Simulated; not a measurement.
**CdCu2GeSe4: unfolded bands**

How much of the parent's band structure survives the superstructure in CdCu2GeSe4? Spin–orbit coupling is left out of the bands unless a step names it.

Main program and level: unnamed code; DFT, r2SCAN, plane-wave PAW, default files, scalar-relativistic.

The experiments to compare with:

“Specific features of band structure and optical anisotropy of Cu2CdGeSe4 quaternary compounds” (2013, arxiv:1311.6753) reports for Cu2CdGeSe4, tetragonal stannite, by optical absorption (single crystal grown by horizontal Bridgman method, annealed at 770 K, 300 K): band gap (direct allowed gap from extrapolation of (alpha h nu)^2) 1.2 eV [Extrapolated from (alpha h nu)^2 plot; polarization not stated, though the paper reports …].

### Step 1. Set-up

It takes space group I-42m (No. 121, tetragonal). The conventional cell has a = 5.748 Å, b = 5.748 Å, c = 11.053 Å, α = 90.00°, β = 90.00°, γ = 90.00°. Nearest to Cd lie 4 Se at 2.65 Å. Nearest to Se lie 1 Ge at 2.38 Å and 2 Cu at 2.41 Å and 1 Cd at 2.65 Å. Nearest to Ge lie 4 Se at 2.38 Å. Nearest to Cu lie 4 Se at 2.41 Å. Farther neighbours and most contacts between anions are not listed.

### Step 2. Unfolding onto the small cell

The supercell folds the bands of 4 small cells together. Projecting each state on the small cell's wave vectors undoes that and gives the initial-state part of what angle-resolved photoemission maps, without matrix elements.

input.yaml

```yaml
crystal:
  lattice:
    - [-2.8741, 2.8741, 5.52665]
    - [2.8741, -2.8741, 5.52665]
    - [2.8741, 2.8741, -5.52665]
  atoms:
    - { symbol: Cd, position: [0.0, 0.0, 0.0] }
    - { symbol: Se, position: [0.1368, 0.5958, 0.0] }
    - { symbol: Se, position: [0.8632, 0.8632, 0.459] }
    - { symbol: Se, position: [0.5958, 0.1368, 0.0] }
    - { symbol: Se, position: [0.4042, 0.4042, 0.541] }
    - { symbol: Ge, position: [0.5, 0.5, 0.0] }
    - { symbol: Cu, position: [0.75, 0.25, 0.5] }
    - { symbol: Cu, position: [0.25, 0.75, 0.5] }
kpoints:
  mp_grid: { grid: [6, 6, 6] }
  band_path:
    path:
      - [[0.0, 0.0, 0.0], [0.0, 0.0, 0.5], [0.25, 0.25, 0.25], [0.0, 0.5, 0.0], [0.0, 0.0, 0.0], [0.5, 0.5, -0.5], [0.317611, 0.682389, -0.317611]]
      - [[-0.317611, 0.317611, 0.317611], [0.0, 0.0, 0.0]]
      - [[0.0, 0.0, 0.5], [-0.135223, 0.135223, 0.5]]
      - [[0.5, 0.5, -0.135223], [0.5, 0.5, -0.5]]
    npoints: 5
scf:
  occupations: { method: fermi_dirac, width: 0.02 }
  n_extra_bands: 11
hamiltonian:
  xc: r2scan
  pseudopotentials: { kind: paw }
output:
  forces: true
  stress: true
  dos:
    projected: true
    de: 0.05
    e_range: [-30, 12]
    nscf_kmesh: { grid: [10, 10, 10] }
  fatbands: true
  eigenstates:
    kpoints:
      - [0.0, 0.0, 0.0]
      - [0.04220892, -0.04220892, 0.04220892]
      - [0.08441783, -0.08441783, 0.08441783]
      - [0.12662675, -0.12662675, 0.12662675]
      - [0.16883567, -0.16883567, 0.16883567]
      - [0.21104458, -0.21104458, 0.21104458]
      # [... 46 more points ...]
      - [0.422089, -0.422089, -0.409075]
      - [0.464298, -0.464298, -0.451284]
    e_range: [-12.0, 8.0]
    unfold: { supercell_matrix: [[2, 0, -1], [0, 2, -1], [-1, -1, 2]] }
```

Launch:

```sh
$ dft run input.yaml --threads 4 --pin off --max-ram 10240MiB --backend cpu --events-out ev --progress --plain --runs-dir out
```

Numbers of over 12 decimals in the logs are rounded to 6 here.

Output:

```text
scf.n_extra_bands = 11 over 68 filled bands (N_el = 136.0): the run solves 79 bands
Engine: dft, x86_64-unknown-linux-gnu
Pseudopotentials: kind: paw
Pseudopotential: Cd, paw, valence charge 20, recommended cutoff 500 eV (meta_gga), Cd.paw
Pseudopotential: Se, paw, valence charge 16, recommended cutoff 500 eV (meta_gga), Se.paw
Pseudopotential: Ge, paw, valence charge 14, recommended cutoff 500 eV (meta_gga), Ge.paw
Pseudopotential: Cu, paw, valence charge 19, recommended cutoff 500 eV (meta_gga), Cu.paw
Functional definition: r2SCAN
  parameter k0 = 0.174
  parameter k1 = 0.065
  parameter a1 = 4.9479
  exchange = r2scan_x(k0 = k0, k1 = k1, a1 = a1)
  correlation = r2scan_c
Crystal: 8 atoms, lattice volume = 182.610 Å³
Basis set: ecut = 500 eV, 4661 PW (Γ), exchange–correlation on 216×216×216 points (64 copies of the dense FFT grid, shifted against one another)
Bands: 79, of which v1, the nominal top of the filled ones, is band 68 counted from 1 (67 counted from 0)
Symmetry: 8 space group operations
Space group: I-42m (ITA 121), of the structure as read, at distance tolerance 5.7e-5 Å
k-points: 30 of 216 (time reversal used)
Non-local potential: Cd, projectors of the file, l = 0: 3, l = 1: 2, l = 2: 2, l = 3: 1
Non-local potential: Se, projectors of the file, l = 0: 2, l = 1: 2, l = 2: 3, l = 3: 1
Non-local potential: Ge, projectors of the file, l = 0: 2, l = 1: 2, l = 2: 3, l = 3: 1
Non-local potential: Cu, projectors of the file, l = 0: 3, l = 1: 2, l = 2: 3, l = 3: 1
PAW form: soft (Blöchl's): semilocal exchange-correlation on the pseudo side does not see the compensation charge
PAW frozen core: Cd, regenerated for the run's functional (the file was generated under x = pbe(κ = 0.804, μ = 0.219515), c = pbe(β = 0.066725))
PAW frozen core: Se, regenerated for the run's functional (the file was generated under x = pbe(κ = 0.804, μ = 0.219515), c = pbe(β = 0.066725))
PAW frozen core: Ge, regenerated for the run's functional (the file was generated under x = pbe(κ = 0.804, μ = 0.219515), c = pbe(β = 0.066725))
PAW frozen core: Cu, regenerated for the run's functional (the file was generated under x = pbe(κ = 0.804, μ = 0.219515), c = pbe(β = 0.066725))
PAW one-centre angular grid: Cd, 590 points (default); XC on 160 Gauss nodes
PAW one-centre angular grid: Se, 590 points (default); XC on 160 Gauss nodes
PAW one-centre angular grid: Ge, 590 points (default); XC on 160 Gauss nodes
PAW one-centre angular grid: Cu, 590 points (default); XC on 160 Gauss nodes
Initial density: superposition of atomic densities (neutral atoms: chi_scale 0, normalization atom), corrected by the library's trained network
Initial wavefunctions: pseudopotential atomic-orbital guess
Functional: x = r2scan, c = r2scan; τ floored in thin density (d = 2e-4 eV/Å³)
SCF iter   1: F=—  HF=-47749.447105 eV  |F-HF|=—  |Δ(HF+E_count)|=         —  Δρ=2.10e-2  dr2=5.29e-1  dr2_τ=2.68e-2  ethr=1.77e-3  ⟨swp⟩=6.0  Hψ=8201  notcnv=0  defer=1
preconditioner: auto → Resta (q_TF=auto, 2.598 Å⁻¹)  ε∞=5.6  [insulator: Δε(μ)=0.447 eV  Ē_g=10.040 eV  σ=0.020 eV  W_gap=1.00  n_scr=60 (ndim 8)  ℏωp=21.6 eV  f_vac=0.143  D(μ)=0.00/eV (n_scr^D=0)  ε∞_Penn≈5.6]
SCF iter   2: F=—  HF=-47749.472775 eV  |F-HF|=—  |Δ(HF+E_count)|=   2.57e-2  Δρ=1.52e-2  dr2=2.50e-1  dr2_τ=3.85e-3  ethr=3.89e-4  ⟨swp⟩=2.3  Hψ=4952  notcnv=0  defer=164
SCF iter   3: F=—  HF=-47749.400551 eV  |F-HF|=—  |Δ(HF+E_count)|=   7.22e-2  Δρ=5.27e-3  dr2=3.82e-2  dr2_τ=5.41e-4  ethr=1.84e-4  ⟨swp⟩=2.0  Hψ=4412  notcnv=0  defer=164
SCF iter   4: F=—  HF=-47749.395526 eV  |F-HF|=—  |Δ(HF+E_count)|=   5.02e-3  Δρ=7.75e-4  dr2=1.04e-3  dr2_τ=4.37e-5  ethr=2.81e-5  ⟨swp⟩=2.1  Hψ=3170  notcnv=0  defer=164
SCF iter   5: F=—  HF=-47749.395770 eV  |F-HF|=—  |Δ(HF+E_count)|=   2.45e-4  Δρ=6.18e-4  dr2=5.72e-4  dr2_τ=1.07e-5  ethr=7.64e-7  ⟨swp⟩=2.0  Hψ=3287  notcnv=0  defer=164
SCF iter   6: F=—  HF=-47749.395941 eV  |F-HF|=—  |Δ(HF+E_count)|=   1.70e-4  Δρ=2.77e-4  dr2=1.03e-4  dr2_τ=1.08e-6  ethr=4.21e-7  ⟨swp⟩=2.0  Hψ=4206  notcnv=0  defer=164
SCF iter   7: F=—  HF=-47749.395931 eV  |F-HF|=—  |Δ(HF+E_count)|=   9.32e-6  Δρ=1.28e-4  dr2=2.44e-5  dr2_τ=1.07e-7  ethr=7.56e-8  ⟨swp⟩=2.0  Hψ=2418  notcnv=0  defer=164
SCF iter   8: F=—  HF=-47749.396018 eV  |F-HF|=—  |Δ(HF+E_count)|=   8.69e-5  Δρ=1.80e-5  dr2=9.13e-7  dr2_τ=2.53e-8  ethr=1.79e-8  ⟨swp⟩=2.0  Hψ=2824  notcnv=0  defer=164
SCF iter   9: F=-47749.396018 eV  HF=-47749.396018 eV  |F-HF|=6.35e-9  |Δ(HF+E_count)|=   1.75e-7  Δρ=4.66e-6  dr2=7.06e-8  dr2_τ=1.70e-9  ethr=7.35e-11  ⟨swp⟩=7.8  Hψ=10564  notcnv=0
SCF 1 converged in 9 iterations: F = -47749.396018 eV  dr2 = 7.06e-8
  greatest PAW one-centre occupation: 1.001 electrons in one spin orbital (limit 2), on the Cd atom at site 0 (counted from 0), in its partial waves of l = 1
NSCF: frozen V_eff on 49 k-points
NSCF: frozen V_eff on 102 k-points
[...]
SCF converged after 9 iterations
Free energy (F): -47749.396018 eV
Harris-Foulkes:  -47749.396018 eV  (|F-HF|=6.35e-9)
Internal energy: -47749.396010 eV  (E = F + TS)
E sigma→0 (E₀):  -47749.396014 eV
Entropy (-TS):   -0.000009 eV (-0.001 meV/atom)
Fermi energy:    9.016122 eV
--- Per-component energies (eV) ---
  E_band       = -3269.154944
  E_kinetic    = 1691.978355
  E_local      = -26934.687686  (includes V_loc(G=0)·N_el)
  E_nonlocal   = -1113.475647
  E_hartree    = 12543.170949
  E_xc         = -795.477876
  E_vxc        = -981.872594  (∫ρ·V_xc dr)
  E_paw        = -17215.908332  (= ΣΔE_a)
  E_vpaw       = -1076.662156  (= ΣTr[D̂ρ^β])
  E_aug_tail   = -0.000511  (compensation charges beyond the density's cutoff)
  E_vtau       = 59.231131  (kinetic-family band-sum trace: ∫τ·v_τ [+ j·A + Jᵃ·Aᵃ] dr)
  E_ewald      = -15915.683427
  E_core_change = -9.311833  (= ΣΔE_core)
  E_smearing   = -0.000009  (= −TS)
  E_closure    = 0.000000  (closes the sum)
  Σ components = -47749.396018   (vs F -47749.396018, Δ=0.00e0)
--- Forces (eV/Å), atoms counted from 1 ---
  atom   1  Cd     0.00000000     0.00000000    -0.00000000
  atom   2  Se     0.08777854    -0.08777854    -0.19839801
  atom   3  Se     0.08777854     0.08777854     0.19839801
  atom   4  Se    -0.08777854     0.08777854    -0.19839801
  atom   5  Se    -0.08777854    -0.08777854     0.19839801
  atom   6  Ge     0.00000000     0.00000000    -0.00000000
  atom   7  Cu     0.00000000    -0.00000000     0.00000000
  atom   8  Cu     0.00000000     0.00000000     0.00000000
  max |Σ_I F_I| component: 6.16e-17 eV/Å
--- Stress (GPa, compression-positive) ---
        0.876583       0.000000       0.000000
        0.000000       0.876583       0.000000
        0.000000       0.000000       0.954962
  P = ⅓ Tr σ = 0.9027 GPa (9.027 kbar)
--- Band table (eV; the first three rows and the last of 30) ---
  k-point 0: bands = [... 64 lower, 7.2826, 8.8652, 8.8826, 8.8826, 9.1312, 10.9067, 12.0528, 12.2196, ... 7 higher]
  k-point 1: bands = [... 64 lower, 7.6141, 7.9574, 8.4503, 8.8008, 10.0584, 11.4551, 11.8269, 12.5656, ... 7 higher]
  k-point 2: bands = [... 64 lower, 7.7866, 7.8880, 8.2555, 8.5643, 10.1830, 11.3616, 12.1370, 12.6061, ... 7 higher]
  k-point 29: bands = [... 64 lower, 7.5581, 7.6385, 8.1760, 8.1760, 10.5192, 11.2141, 11.2141, 11.4937, ... 7 higher]
```

It took 76 s on 4 threads of Intel Xeon Platinum 8488C (Sapphire Rapids), shared host; peak memory 1.9 GiB; 5 min of CPU time.

Reading the cycles: dr2 is the Hartree energy of the density residual (eV), the measure of convergence; HF is the Harris–Foulkes estimate of the energy, which meets the free energy F at convergence.

Numbers from this step:

* free energy: -47749.3960 eV
* Fermi energy: 9.016 eV
* symmetry operations: 8
* pressure: 0.9027 GPa
* gap on the k-mesh: 0.2486 eV
* zero of energy: valence-band maximum
* share of occupied states in no projected shell: 0.0082 of the occupied states in the window
* gap on the path: 0.2486 eV
* least direct gap on the path: 0.2486 eV
* valence top on path: 0 eV

A(k,E), total over k along the path and E. Zero: valence-band maximum.

Ten even steps from '0' (0.01 eV⁻¹) to '9' (2.07 eV⁻¹), each cell a mean:
```
001100000121121000022333122100
244210002211445422542211244200
421111011114432244332333433320
443200210131122444211111121002
223432112210012222211112111331
001134432111110000111110000024
022111110100012100222001100001
410000000000000244100110000000
984100000122334799765543100000
026764444444455301333344555544
555578998566655555555555555689
432222222333333344344443222222
666555444554556666655556544444
002433344334342000121001355433
111134445431110111022001344444
000000000011100000001332100000
000000000000000000000000000000
000000000000000000000000000000
554445555555555555555555555555
222222222222222222222222222222
000000000000000000000000000000
000000000000000000000000000000
```
Columns: k along the path (Å⁻¹) from 0 to 4.97 (not evenly spaced); rows upwards: E (eV) from -11.6 to 6.77.

Electronic bands along the path, in eV, zero at the valence-band maximum; v1 is the highest filled band, c1 the lowest empty one:

```csv
point,v4,v3,v2,v1,c1,c2,c3,c4
Γ,-1.60,-0.02,0.00,0.00,0.25,2.02,3.17,3.34
0.40 of the way,-1.14,-1.08,-0.58,-0.12,1.29,2.66,3.00,3.63
X,-1.16,-0.56,-0.36,-0.33,0.73,2.28,2.67,4.16
0.40 of the way,-1.11,-0.55,-0.45,-0.37,0.85,2.17,2.86,4.12
P,-0.83,-0.83,-0.55,-0.37,1.13,1.91,3.58,3.58
0.40 of the way,-0.93,-0.81,-0.71,-0.53,1.29,2.37,3.53,3.60
N,-1.27,-1.00,-0.81,-0.75,1.80,3.19,3.36,3.74
0.40 of the way,-1.21,-1.11,-0.62,-0.33,1.57,2.72,3.21,3.45
Γ,-1.60,-0.02,0.00,0.00,0.25,2.02,3.17,3.34
0.40 of the way,-1.50,-0.84,-0.27,-0.27,1.28,2.16,2.73,3.31
M,-1.32,-1.24,-0.71,-0.71,1.64,2.33,2.33,2.61
0.40 of the way,-1.30,-1.23,-0.83,-0.60,1.68,2.40,2.53,2.85
S,-1.28,-1.27,-0.86,-0.48,1.74,2.63,3.26,3.37
jump to S0,-1.28,-1.27,-0.86,-0.48,1.74,2.63,3.26,3.37
0.60 of the way,-1.28,-0.86,-0.46,-0.34,1.42,2.80,2.81,3.77
Γ,-1.60,-0.02,0.00,0.00,0.25,2.02,3.17,3.34
jump to X,-1.16,-0.56,-0.36,-0.33,0.73,2.28,2.67,4.16
0.60 of the way,-1.19,-0.66,-0.44,-0.40,0.88,2.47,2.75,4.16
R,-1.21,-0.82,-0.58,-0.43,1.10,2.69,2.83,4.07
jump to G,-1.21,-0.82,-0.58,-0.43,1.10,2.69,2.83,4.07
0.40 of the way,-1.31,-1.09,-0.86,-0.54,1.66,2.67,2.74,3.17
M,-1.32,-1.24,-0.71,-0.71,1.64,2.33,2.33,2.61
```

Of the projections kept (Cd s, Cd d, Se s, Se p, Ge s, Ge p, Cu s, Cu d, not projected), the largest for each band there; the rest of the weight can lie on other orbitals:

```csv
point,v4,v3,v2,v1,c1,c2,c3,c4
Γ,Cu d 0.81,Se p 0.54,Se p 0.54,Se p 0.54,Se s 0.23,not projected 0.42,Cd s 0.39,Cu s 0.40
X,Cu d 0.61,Cu d 0.54,Cu d 0.50,Se p 0.49,Se p 0.41,Cd s 0.36,Ge p 0.37,Ge p 0.39
P,Cu d 0.54,Cu d 0.54,Cu d 0.54,Cu d 0.49,Se p 0.55,Cd s 0.48,Ge p 0.37,Ge p 0.37
N,Cu d 0.75,Cu d 0.65,Cu d 0.56,Cu d 0.51,Se p 0.57,Ge p 0.40,Ge p 0.42,Cd s 0.43
Γ,Cu d 0.81,Se p 0.54,Se p 0.54,Se p 0.54,Se s 0.23,not projected 0.42,Cd s 0.39,Cu s 0.40
M,Cu d 0.80,Cu d 0.67,Cu d 0.57,Cu d 0.57,Se p 0.54,Ge p 0.41,Ge p 0.41,Ge p 0.46
```

Peaks of A(k,E) at the labelled points: for each region the eleven nearest the zero at most, each over 6 % of that point's highest, and the highest may be left out; weight and spread sum the levels within three half widths or 0.3 eV, so near peaks share levels. Peaks of the spectral function, the first 40 of 66 rows:

```csv
point,weight on,E (eV),A (1/eV),weight near the peak,rms spread of levels (eV)
Γ,total,-5.39,0.496,0.194,0.077
Γ,total,-3.53,2.758,1.26,0.103
Γ,total,-3.35,2.146,1.26,0.103
Γ,total,-2.79,1.904,0.551,0
Γ,total,-1.93,2.982,1.037,0.071
Γ,total,-0.01,6.914,2.765,0.11
Γ,total,0.23,3.11,2.765,0.11
Γ,total,3.33,1.071,0.385,0.079
Γ,total,3.79,2.979,0.91,0
Γ,total,4.95,2.332,1.191,0.108
Γ,total,5.15,2.204,1.191,0.108
X,total,-4.51,1.884,0.555,0
X,total,-3.53,2.654,0.901,0.035
X,total,-2.51,1.295,0.626,0.103
X,total,-2.31,1.481,0.626,0.103
X,total,-1.81,4.247,1.497,0.047
X,total,-1.27,2.1,0.665,0.035
X,total,-0.71,0.477,0.111,0.001
X,total,1.63,0.885,0.255,0
X,total,2.33,2.755,0.926,0.084
X,total,2.67,0.915,0.256,0.045
X,total,4.17,1.56,0.515,0.063
U,total,-3.09,0.585,0.297,0.149
U,total,-2.73,0.865,0.222,0
U,total,-1.97,2.998,1.393,0.124
U,total,-1.69,2.29,1.474,0.162
U,total,-1.57,2.339,1.249,0.166
U,total,-1.29,1.654,0.997,0.162
U,total,-0.71,0.362,0.072,0
U,total,-0.21,0.219,0.05,0
U,total,1.59,0.471,0.137,0
U,total,2.53,1.554,0.473,0
U,total,3.11,0.703,0.221,0.045
K,total,-3.45,1.617,0.71,0.134
K,total,-3.17,1.106,0.847,0.208
K,total,-2.91,1.486,0.612,0.119
K,total,-1.79,2.933,1.085,0.101
K,total,-1.23,1.381,0.549,0.147
K,total,-0.99,0.627,0.673,0.216
K,total,-0.77,0.916,0.313,0.091
```

Edge weights, by row:

```csv
state (among the solved points),E (eV),k1,k2,k3,weight
valence top,0,0,0,0,0.686
valence top,0,0.5,0.5,0,0.232
valence top,0,0.25,0.75,0.5,0.041
valence top,0,0.75,0.25,0.5,0.041
conduction bottom,0.249,0,0,0,0.675
conduction bottom,0.249,0.5,0.5,0,0.155
conduction bottom,0.249,0.25,0.75,0.5,0.085
conduction bottom,0.249,0.75,0.25,0.5,0.085
```

The DOS has structure finer than the step of the table below, so its rows give means over 1 eV, whole bins alone (the curve runs from -27.7 to 5.96 eV). Peaks (eV: height): total -26.2: 100, -13.8: 19.5, -9.0: 58.2, -1.9: 30.5; Cu 3d -3.5: 6.65, -1.9: 29.2; Se 4p -5.5: 5.46, -3.5: 9.82, -3.3: 8.20, -2.8: 8.77; Cd 4d -9.4: 7.46, -9.0: 55.5; Ge 4p -13.8: 1.59, -4.6: 1.15, 3.4: 2.17, 3.7: 1.67.

* holds the states left over by the projection beside any projected weight of its own, shared among the starred shells. The DOS by E, zero at the valence-band maximum; means over each step; 7 of 12 lines; values in states/eV/cell:

```csv
E (eV),total,Cu 3d,Se 4p,Cd 4d,Ge 4p,Ge 4s,Cu 4s
-27,0,0,0,0,0,0,0
-26,10.00,0,0.00693,0,2.5e-4,4.7e-6,1.1e-4
-25,0,0,0,0,0,0,0
-24,0,0,0,0,0,0,0
-23,0,0,0,0,0,0,0
-22,0,0,0,0,0,0,0
-21,0,0,0,0,0,0,0
-20,0,0,0,0,0,0,0
-19,0,0,0,0,0,0,0
-18,0,0,0,0,0,0,0
-17,0,0,0,0,0,0,0
-16,0,0,0,0,0,0,0
-15,2.00,0.0136,0.0681,0.0142,0.00503,0.372,0.114
-14,6.00,0.0707,0.0199,0.0909,0.505,0.0160,0.214
-13,0,0,0,0,0,0,0
-12,0,0,0,0,0,0,0
-11,0,0,0,0,0,0,0
-10,0.243,9.2e-4,0.0431,0.143,1.3e-4,0.0433,0.00120
-9,10.9,0.0244,0.748,9.15,0.0309,0.568,0.0407
-8,0.900,0.0124,0.199,0.316,0.00175,0.219,0.0159
-7,0,0,0,0,0,0,0
-6,2.22,0.0676,1.42,0.0155,0.326,0.00197,0.161
-5,5.64,0.380,3.70,0.0560,0.718,0.00475,0.389
-4,7.44,1.81,4.89,0.0371,0.277,0.00723,0.165
-3,6.68,2.16,4.14,0.120,0.0719,0.0135,0.0144
-2,10.3,9.23,0.661,0.0136,0.119,0.0580,0.0349
-1,7.98,5.08,2.31,0.0189,0.125,0.0350,0.0446
0,1.70,0.814,0.802,0.00703,0.0150,0.00294,0.00384
1,1.11,0.0608,0.544,0.00225,0.0176,0.272,0.0342
2,1.56,0.0730,0.614,0.00224,0.182,0.241,0.0233
3,4.37,0.0582,0.892,0.00236,1.36,0.0415,0.287
4,3.48,0.0352,0.745,0.00180,0.876,0.0123,0.328
5,4.83,0.0253,0.617,0.00203,0.350,0.0176,0.624
```

Sums over each group's atoms; a table of it gives point samples, which can step over narrow peaks. The DOS of the group by E, zero at the valence-band maximum; 7 of 9 lines; values in states/eV:

```csv
E (eV),Cu7: Cu 3d,Se2: Se 4p,Cd1: Cd 4d,Ge6: Ge 4p,Ge6: Ge 4s,Cu7: Cu 4s,Se2: Se 4s
-16,0,0,0,0,0,0,0
-14,0.129,0.0420,0.161,0.977,0.0361,0.466,9.45
-12,0,0,0,0,0,0,0
-10,0,0,0,0,0,0,0
-8,0,0,0,0,0,0,0
-6,0.0292,1.01,0.00992,0.251,0.00187,0.0963,0.00996
-4,1.06,4.19,0.0353,0.253,0.00890,0.170,0.0684
-2,13.2,0.533,0.0107,0.134,0.120,0.0263,0.0654
0,0.220,0.258,0.00257,0.00247,4.3e-4,5.1e-4,0.00264
2,0.00193,0.0296,1.7e-4,0.0438,0.00223,5.0e-4,0.0157
4,0.0354,0.707,0.00152,0.812,0.0142,0.283,0.101
```

Simulated valence spectra by photon energy, shown to 13 eV, since a deeper line would dwarf them at some energies; the 100 % can be that line's tail at the edge; this run's widths, added to any smearing of the DOS itself: Gaussian 0.45 eV, Lorentzian 0.2 eV. Table of intensity by binding energy, zero at the valence-band maximum; values in % of the maximum within 13 eV:

```csv
binding energy (eV),21.2 eV,150 eV,1486.7 eV,9251.7 eV
-1,1.15,0.862,0.432,0.640
0,11.9,6.73,3.58,5.35
1,43.0,40.5,17.2,24.2
2,32.8,81.9,25.3,17.5
3,68.4,20.6,16.6,29.1
4,74.1,14.4,15.9,35.5
5,59.4,5.51,12.3,35.5
6,22.8,1.63,4.89,15.1
7,1.99,0.355,1.13,2.22
8,3.81,0.576,5.13,11.5
9,37.3,2.98,97.6,98.4
10,2.51,0.319,4.53,6.97
11,0.548,0.146,0.924,2.11
12,-,0.155,0.624,2.86
```

Maxima picked by a test of local sharpness, so broad peaks and shoulders can be missing; peaks within 0.45 eV of a curve's cut are left out. Valence peaks, by row:

```csv
photon energy (eV),binding energy (eV),height (% of the maximum within 13 eV),main shell,its share (%)
21.2,9.062,38.05,Cd 4d,74.23
21.2,4.513,64,Se 4p,92.2
21.2,3.562,100,Se 4p,92.96
21.2,1.663,43.6,Se 4p,50.57
21.2,0.6625,45.49,Se 4p,84.26
150,26.26,147.8,Ge 3d,99.98
150,13.91,8.675,Se 4s,85.83
150,3.513,29.34,Cu 3d,91.13
150,1.812,100,Cu 3d,99.23
1487,26.26,79.75,Ge 3d,99.89
1487,14.91,11.5,Se 4s,79.13
1487,13.91,31.69,Se 4s,91.11
1487,9.012,100,Cd 4d,96.57
1487,3.513,23.28,Se 4p,62.96
1487,1.762,31.22,Cu 3d,85.4
9252,26.26,21.82,Ge 3d,97.69
9252,14.91,107.3,Se 4s,83.61
9252,13.91,293,Se 4s,97.1
9252,9.012,100,Cd 4d,78.86
9252,5.263,36.75,Se 4p,56.55
9252,4.612,35.51,Se 4p,62.21
9252,3.612,42.24,Se 4p,83.18
9252,1.312,25.45,Se 4p,43.46
```

[end of part 1 of 2]

[Logs are printed without paths, hosts, clocks, repeated set-up lines and the standing remarks that a program may print on its own settings, such as how far it seeks lower states.]

[Hosts, paths, dates, database ids (printed as entryN), source tags and the programs' standing remarks are cut or masked in the printed files.]

[Maps of the electrostatic potential energy from the program leave out the sawtooth potential of an applied field or a dipole correction, so their vacuum need not be flat; work functions include it.]
